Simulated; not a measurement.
## Al2Ru with a Al vacancy: unfolded bands

Wanted: the spectral function A(k,E) of Al2Ru with a Al vacancy along the parent's path.

Method: DFT, PBEsol, plane-wave PAW, default files, scalar-relativistic.

Report form: the programs' logs are mostly left out.

### 1. The host crystal

Symmetry: I4/mmm, No. 139, tetragonal system. Conventional cell: a = 3.121 Å, b = 3.121 Å, c = 8.444 Å, α = 90.00°, β = 90.00°, γ = 90.00°. Ru has 10 Al at 2.58 to 2.88 Å nearest. Al has 5 Ru at 2.58 to 2.88 Å and 5 Al at 2.69 Å nearest. Farther neighbours are not listed.

Coordinates:

```cif
data_structure
_symmetry_space_group_name_H-M 'P 1'
_symmetry_Int_Tables_number 1
_cell_length_a 4.7638
_cell_length_b 4.7638
_cell_length_c 4.7638
_cell_angle_alpha 141.758
_cell_angle_beta 141.758
_cell_angle_gamma 55.193
_cell_volume 41.12
loop_
_atom_site_label
_atom_site_type_symbol
_atom_site_fract_x
_atom_site_fract_y
_atom_site_fract_z
_atom_site_occupancy
Ru1 Ru 0.00000 0.00000 0.00000 1
Al2 Al 0.34080 0.34080 0.00000 1
Al3 Al 0.65920 0.65920 0.00000 1
```

### 2. The host crystal

The perfect host is the reference for the supercell.

Contents of input.yaml:

```yaml
crystal:
  lattice:
    - [-1.56042162, 1.56042162, 4.22180559]
    - [1.56042162, -1.56042162, 4.22180559]
    - [1.56042162, 1.56042162, -4.22180559]
  atoms:
    - { symbol: Ru, position: [0.0, 0.0, 0.0] }
    - { symbol: Al, position: [0.34079781, 0.34079781, 0.0] }
    - { symbol: Al, position: [0.65920219, 0.65920219, 0.0] }
kpoints:
  mp_grid: { grid: [10, 10, 10] }
scf:
  occupations: { method: fermi_dirac, width: 0.05 }
  n_extra_bands: 4
hamiltonian:
  xc: pbesol
  pseudopotentials: { kind: paw }
output:
  forces: true
  stress: true
```

Started as:

```bash
$ dft run input.yaml --threads 4 --pin off --max-ram 12288MiB --backend cpu --events-out ev --progress --plain --runs-dir out
```

Wall time 0.94 s (4 threads of Intel Xeon Platinum 8488C (Sapphire Rapids), shared host); peak memory 0.44 GiB.

This step gave:

```
free energy             : -6867.5731 eV
energy at zero smearing : -6867.5721 eV
smearing term TS        : 0.002118 eV
Fermi energy            : 14.01 eV
symmetry operations     : 16
pressure                : -0.4253 GPa
```

The run ends at a pressure of -0.43 GPa, with forces up to 0.049 eV/Å.

### 3. Relaxing the atoms

System of this step: Al15Ru8. The cell holds 23 atoms: 8 Ru and 15 Al. Its edges and angles: a = 6.242 Å, b = 6.978 Å, c = 9.002 Å, α = 108.1°, β = 90.0°, γ = 116.6°. It derives from Al2Ru. How the cell was made: vacancy; removed: Al. Nearest the centre at fractional (0.415, 0.330, 0.159): Ru3 at 2.58 Å, Ru1 at 2.58 Å, Ru2 at 2.58 Å, Ru5 at 2.58 Å, Al13 at 2.69 Å, Al11 at 2.69 Å, Al10 at 2.69 Å, Al9 at 2.69 Å.

Atoms near a foreign or missing neighbour move off the ideal sites, so they are relaxed first.

Contents of input.yaml:

```yaml
crystal:
  lattice:
    - [-6.24168648, 0.0, 0.0]
    - [3.12084324, -6.24168648, 0.0]
    - [0.0, 3.12084324, 8.44361118]
  atoms:
    - { symbol: Ru, position: [0.75, 0.5, 0.0] }
    - { symbol: Ru, position: [0.25, 0.5, 0.0] }
    - { symbol: Ru, position: [0.5, 0.0, 0.0] }
    - { symbol: Ru, position: [0.5, 0.5, 0.5] }
    - { symbol: Ru, position: [0.0, 0.0, 0.0] }
    - { symbol: Ru, position: [0.0, 0.5, 0.5] }
    - { symbol: Ru, position: [0.75, 0.0, 0.5] }
    - { symbol: Ru, position: [0.25, 0.0, 0.5] }
    - { symbol: Al, position: [0.8351994525, 0.670398905, 0.34079781] }
    - { symbol: Al, position: [0.3351994525, 0.670398905, 0.34079781] }
    - { symbol: Al, position: [0.5851994525, 0.170398905, 0.34079781] }
    - { symbol: Al, position: [0.5851994525, 0.670398905, 0.84079781] }
    - { symbol: Al, position: [0.0851994525, 0.170398905, 0.34079781] }
    - { symbol: Al, position: [0.0851994525, 0.670398905, 0.84079781] }
    - { symbol: Al, position: [0.8351994525, 0.170398905, 0.84079781] }
    - { symbol: Al, position: [0.3351994525, 0.170398905, 0.84079781] }
    - { symbol: Al, position: [0.9148005475, 0.829601095, 0.65920219] }
    - { symbol: Al, position: [0.4148005475, 0.829601095, 0.65920219] }
    - { symbol: Al, position: [0.6648005475, 0.329601095, 0.65920219] }
    - { symbol: Al, position: [0.6648005475, 0.829601095, 0.15920219] }
    - { symbol: Al, position: [0.1648005475, 0.329601095, 0.65920219] }
    - { symbol: Al, position: [0.1648005475, 0.829601095, 0.15920219] }
    - { symbol: Al, position: [0.9148005475, 0.329601095, 0.15920219] }
kpoints:
  mp_grid: { grid: [6, 6, 4] }
scf:
  occupations: { method: fermi_dirac, width: 0.05 }
  n_extra_bands: 24
hamiltonian:
  xc: pbesol
  pseudopotentials: { kind: paw }
output:
  forces: true
relax:
  f_tol: 0.04
  max_steps: 40
```

Elapsed: 1.7 min, on 4 threads; peak memory 1.9 GiB.

This run has no spin polarisation although its electron count is odd.

Step by step:

```csv
step,energy less that of the first step (eV),largest force component (eV/Å)
1,0.0000,1.2924
2,-0.4869,0.4739
3,-0.5826,0.2996
4,-0.6077,0.0559
5,-0.6089,0.0062
```

The run keeps the 2 symmetry operations that it works with, so distortions that break them were not tested.

The atoms that moved most (Å):

```csv
atom,dx,dy,dz,length
Al16,0.000,0.002,0.271,0.271
Ru4,0.000,-0.008,0.179,0.179
Al9,0.111,0.120,-0.068,0.178
Al10,-0.111,0.120,-0.068,0.178
Al11,0.100,-0.126,-0.071,0.176
Al13,-0.100,-0.126,-0.071,0.176
Ru8,0.000,0.006,-0.136,0.136
Al18,0.061,-0.070,-0.024,0.096
```

Numbers from this step:

| Property | Result |
| --- | --- |
| free energy | -54413.3516 eV |
| energy at zero smearing | -54413.3190 eV |
| smearing term TS | 0.06506 eV |
| Fermi energy | 13.13 eV |
| symmetry operations | 2 |

The relaxation ends 26 meV an atom lower, with a largest force component of 0.0062 eV/Å.

### 4. Effective bands

The supercell folds the bands of 8 small cells together. Projecting each state on the small cell's wave vectors undoes that and gives the initial-state part of what angle-resolved photoemission maps, without matrix elements.

Contents of input.yaml:

```yaml
crystal:
  lattice:
    - [-6.24168648, 0.0, 0.0]
    - [3.12084324, -6.24168648, 0.0]
    - [0.0, 3.12084324, 8.44361118]
  atoms:
    - { symbol: Ru, position: [0.7532348431, 0.5028310077, 0.0017648662] }
    - { symbol: Ru, position: [0.2495961646, 0.5028310077, 0.0017648662] }
    - { symbol: Ru, position: [0.5010324145, -0.001453024, 0.0017427815] }
    - { symbol: Ru, position: [0.5059658587, 0.5119317173, 0.521194226] }
    - { symbol: Ru, position: [-0.0024854386, -0.001453024, 0.0017427815] }
    - { symbol: Ru, position: [-0.0005372218, 0.4989255564, 0.4993943193] }
    - { symbol: Ru, position: [0.7483547303, -0.0032905395, 0.4914548433] }
    - { symbol: Ru, position: [0.2455371613, -0.0089256774, 0.4839398582] }
    - { symbol: Al, position: [0.8056825227, 0.6470670966, 0.3326946412] }
    - { symbol: Al, position: [0.3413845739, 0.6470670966, 0.3326946412] }
    - { symbol: Al, position: [0.5771438966, 0.1863303992, 0.3323693404] }
    - { symbol: Al, position: [0.5882803611, 0.6765607222, 0.8432099392] }
    - { symbol: Al, position: [0.1091865026, 0.1863303992, 0.3323693404] }
    - { symbol: Al, position: [0.083943876, 0.6678877519, 0.8461106666] }
    - { symbol: Al, position: [0.83619866, 0.1723973199, 0.8461846524] }
    - { symbol: Al, position: [0.3430731459, 0.1861462917, 0.8729471107] }
    - { symbol: Al, position: [0.9294760954, 0.8393257869, 0.6563083407] }
    - { symbol: Al, position: [0.4098496915, 0.8393257869, 0.6563083407] }
    - { symbol: Al, position: [0.6570262169, 0.3167832296, 0.6562919517] }
    - { symbol: Al, position: [0.6672893934, 0.8345787869, 0.159552642] }
    - { symbol: Al, position: [0.1597570127, 0.3167832296, 0.6562919517] }
    - { symbol: Al, position: [0.1628427044, 0.8256854087, 0.161148856] }
    - { symbol: Al, position: [0.9133662873, 0.3267325747, 0.1533168529] }
kpoints:
  mp_grid: { grid: [6, 6, 4] }
scf:
  occupations: { method: fermi_dirac, width: 0.05 }
  n_extra_bands: 24
hamiltonian:
  xc: pbesol
  pseudopotentials: { kind: paw }
output:
  forces: true
  stress: true
  dos:
    projected:
      site_lists:
        Ru: [0, 1, 2, 3, 4, 5, 6, 7]
        Al: [8, 9, 10, 11, 12, 13, 14, 15, 16, 17, 18, 19, 20, 21, 22]
    de: 0.05
    e_range: [-30, 12]
    method: { smearing: { sigma: 0.1, scheme: gaussian } }
  eigenstates:
    kpoints:
      - [0.0, 0.0, 0.0]
      - [-0.08333333, -0.04166667, 0.04166667]
      - [-0.16666667, -0.08333333, 0.08333333]
      - [-0.25, -0.125, 0.125]
      - [-0.33333333, -0.16666667, 0.16666667]
      - [-0.41666667, -0.20833333, 0.20833333]
      # [... 32 more points ...]
      - [0.28051, 0.359745, 0.0]
      - [0.136612, 0.431694, 0.0]
    e_range: [-9.0, 4.0]
    unfold: { supercell_matrix: [[0, -2, -2], [-2, 1, -1], [2, 1, 1]] }
```

Wall time 73 s (4 threads); peak memory 2.2 GiB; 4.8 min of CPU time.

Numbers from this step:

* pressure: -3.038 GPa
* zero of energy: Fermi level
* share of occupied states in no projected shell: 0.0098 of the occupied states in the window
* DOS at the Fermi level: 8.049 states/eV/cell

A(k,E), total over k along the path and E. Zero: Fermi level.

Ten even steps from '_' (0.01 eV⁻¹) to '@' (3.15 eV⁻¹), each cell a mean:
```
______--==++++..__....::====------....::____..__..::::____..
------====**++**--::__..::__________..------..______________
____________----++--..--____________::______________::______
______________--__..--..__________::________________________
________..____..::....--==========..__________________::__..
____..------..__====++**==..____________________________====
__..--____..------++--....--________________________________
++**..______..++==--::..__..--......::++**============......
**--==..__..==....::**--....--====++%%++==****##%%%%%%%%==--
**++::--::**++--....::++**==----++##==--++**##**--::::++##++
..--**==**==..::----....--==++%%**::..::::......--====++**%%
__..++@@++----==%%======--::--::--====--..__________........
====::::++==::::----....--**::__..::==================--____
____..====****==..--++==--::======--..________________..::__
..----..__..--====----::..____......----....____________....
--..__________________--::______..::....----..__________..--
__________________....::==--..__::__________::__________..--
____________..--------::--++**==______________::________::--
____________::______________..--..____________....____..--::
__________....__________________::______________::__..--::__
__________::____________________....______________====--..__
________::________________________::______________==--..____
```
Columns: k along the path (Å⁻¹) from 0 to 5.49 (not evenly spaced); rows upwards: E (eV) from -8.7 to 3.7.

Peaks of A(k,E) at the labelled points: for each region the eleven nearest the zero at most, each over 6 % of that point's highest, less those above the energy where the solved bands run out; weight and spread sum the levels within three half widths or 0.3 eV, so near peaks share levels. Peaks of the spectral function, the first 40 of 62 rows:

```csv
point,weight on,E (eV),A (1/eV),weight near the peak,rms spread of levels (eV)
Γ,total,-4.86,3.581,0.892,0
Γ,total,-3.92,0.32,0.106,0.15
Γ,total,-3.28,3.44,0.965,0.071
Γ,total,-2.32,0.632,0.228,0.114
Γ,total,-1.84,0.923,0.208,0.116
Γ,total,-1.48,4.826,1.751,0.123
Γ,total,-1.22,2.775,2.043,0.18
Γ,total,-0.92,2.675,1.263,0.139
Γ,total,-0.54,2.121,0.922,0.1
Γ,total,-0.34,2.366,0.922,0.1
Γ,total,2.88,3.394,0.851,0
X,total,-2.56,4.451,1.774,0.093
X,total,-2.12,0.625,0.139,0.116
X,total,-1.82,0.304,0.101,0.131
X,total,-1.5,0.283,0.088,0.178
X,total,-1.1,0.411,0.156,0.172
X,total,-0.6,1.895,0.522,0.076
X,total,-0.3,1.94,0.807,0.148
X,total,0.36,3.791,0.898,0.003
X,total,0.66,2.312,1.411,0.219
X,total,0.88,2.308,0.981,0.119
X,total,2.42,4.039,1.559,0.108
P,total,-2.62,1.327,0.79,0.15
P,total,-2.08,0.416,0.163,0.122
P,total,-1.86,0.561,0.166,0.114
P,total,-1.16,3.408,1.587,0.119
P,total,-0.5,1.248,0.352,0.066
P,total,0.12,2.457,0.938,0.074
P,total,0.26,2.417,0.938,0.074
P,total,0.66,2.187,0.952,0.114
P,total,0.88,2.296,0.984,0.12
P,total,1.8,2.241,0.869,0.089
P,total,1.96,1.9,0.892,0.104
N,total,-3.02,0.457,0.16,0.145
N,total,-2.44,3.961,1.498,0.15
N,total,-2.12,4.08,1.494,0.118
N,total,-1.82,1.971,1.034,0.128
N,total,-1.52,0.765,0.32,0.188
N,total,-1.1,1.967,0.708,0.11
N,total,-0.78,1.789,0.681,0.123
```

The DOS has structure finer than the step of the table below, so its rows give means over 0.5 eV, whole bins alone (the curve runs from -12.0 to 4.47 eV). Peaks (eV: height): total -3.42: 17.6, -1.73: 33.5, -0.93: 23.4, 3.67: 16.7; Ru 4d -1.73: 25.2, -0.93: 18.5, 0.97: 8.56; Al 3p -4.03: 5.62, -1.73: 6.63, 0.07: 4.55, 3.77: 5.67; Al 3s -7.12: 1.92, -6.03: 3.34, 2.98: 2.29, 3.67: 4.18; Ru 5s -9.12: 0.725, -4.03: 0.593, -2.73: 0.745, 3.58: 2.31.

* holds the states left over by the projection beside any projected weight of its own. The DOS by E, zero at the Fermi level; means over each step; values in states/eV/cell:

```csv
E (eV),total,Ru 4d,Al 3p,Al 3s,Ru 5s,Ru 5p*
-11.0,0,0,0,0,0,0
-10.5,0.0845,2.2e-4,0.00519,0.0404,0.0385,1.7e-4
-10.0,1.18,0.00428,0.187,0.531,0.458,0.00413
-9.5,1.90,0.0150,0.521,0.783,0.571,0.0115
-9.0,2.71,0.0424,0.967,1.06,0.614,0.0240
-8.5,3.34,0.0954,1.40,1.28,0.529,0.0392
-8.0,3.68,0.190,1.67,1.31,0.457,0.0482
-7.5,4.27,0.347,1.99,1.42,0.454,0.0574
-7.0,5.19,0.638,2.39,1.63,0.460,0.0704
-6.5,6.33,1.20,2.73,1.88,0.437,0.0829
-6.0,8.78,2.67,2.94,2.71,0.340,0.116
-5.5,8.29,2.62,2.93,2.34,0.283,0.112
-5.0,8.31,3.31,2.95,1.66,0.303,0.0833
-4.5,8.59,3.86,3.30,0.983,0.378,0.0729
-4.0,12.1,5.80,4.91,0.787,0.507,0.110
-3.5,15.7,9.87,4.53,0.725,0.354,0.205
-3.0,16.0,11.3,3.60,0.634,0.339,0.201
-2.5,21.0,15.6,4.02,0.616,0.482,0.247
-2.0,29.8,23.0,5.36,0.665,0.340,0.458
-1.5,24.6,18.4,4.95,0.703,0.214,0.417
-1.0,20.3,15.7,3.57,0.501,0.120,0.329
-0.5,12.1,6.89,3.93,0.851,0.132,0.297
0.0,7.43,2.13,3.90,0.969,0.125,0.296
0.5,4.17,1.87,1.77,0.348,0.0361,0.142
1.0,11.1,7.77,2.66,0.454,0.0918,0.143
1.5,6.72,3.84,2.22,0.476,0.0622,0.118
2.0,5.04,2.08,2.07,0.671,0.0880,0.131
2.5,6.52,2.19,2.30,1.55,0.269,0.221
3.0,8.57,2.35,3.33,1.99,0.480,0.419
3.5,13.3,2.76,4.60,3.11,1.81,1.03
4.0,13.9,2.33,5.30,3.10,1.69,1.44
```

Sums over each group's atoms; a table of it gives point samples, which can step over narrow peaks. DOS of the group against E, zero at the Fermi level; values in states/eV:

```csv
E (eV),Ru: Ru 4d,Al: Al 3p,Al: Al 3s,Ru: Ru 5s
-11,0,0,0,0
-10,0.00391,0.173,0.524,0.456
-9,0.0380,0.893,0.984,0.572
-8,0.184,1.66,1.30,0.456
-7,0.633,2.39,1.63,0.438
-6,3.15,3.03,3.07,0.328
-5,3.37,2.96,1.71,0.299
-4,6.14,5.30,0.803,0.547
-3,10.3,3.29,0.634,0.276
-2,22.4,5.16,0.665,0.340
-1,17.4,3.58,0.464,0.118
0,2.19,4.26,1.10,0.134
1,8.38,2.81,0.473,0.107
2,1.96,2.09,0.653,0.0761
3,2.47,3.51,2.00,0.444
4,2.22,5.20,3.00,1.62
```

(Part 1 of 2 ends here.)

[Logs are printed without paths, hosts, clocks, repeated set-up lines and the standing remarks that a program may print on its own settings, such as how far it seeks lower states.]

[Hosts, paths, dates, database ids (printed as entryN), source tags and the programs' standing remarks are cut or masked in the printed files.]

[Maps of the electrostatic potential energy from the program leave out the sawtooth potential of an applied field or a dipole correction, so their vacuum need not be flat; work functions include it.]
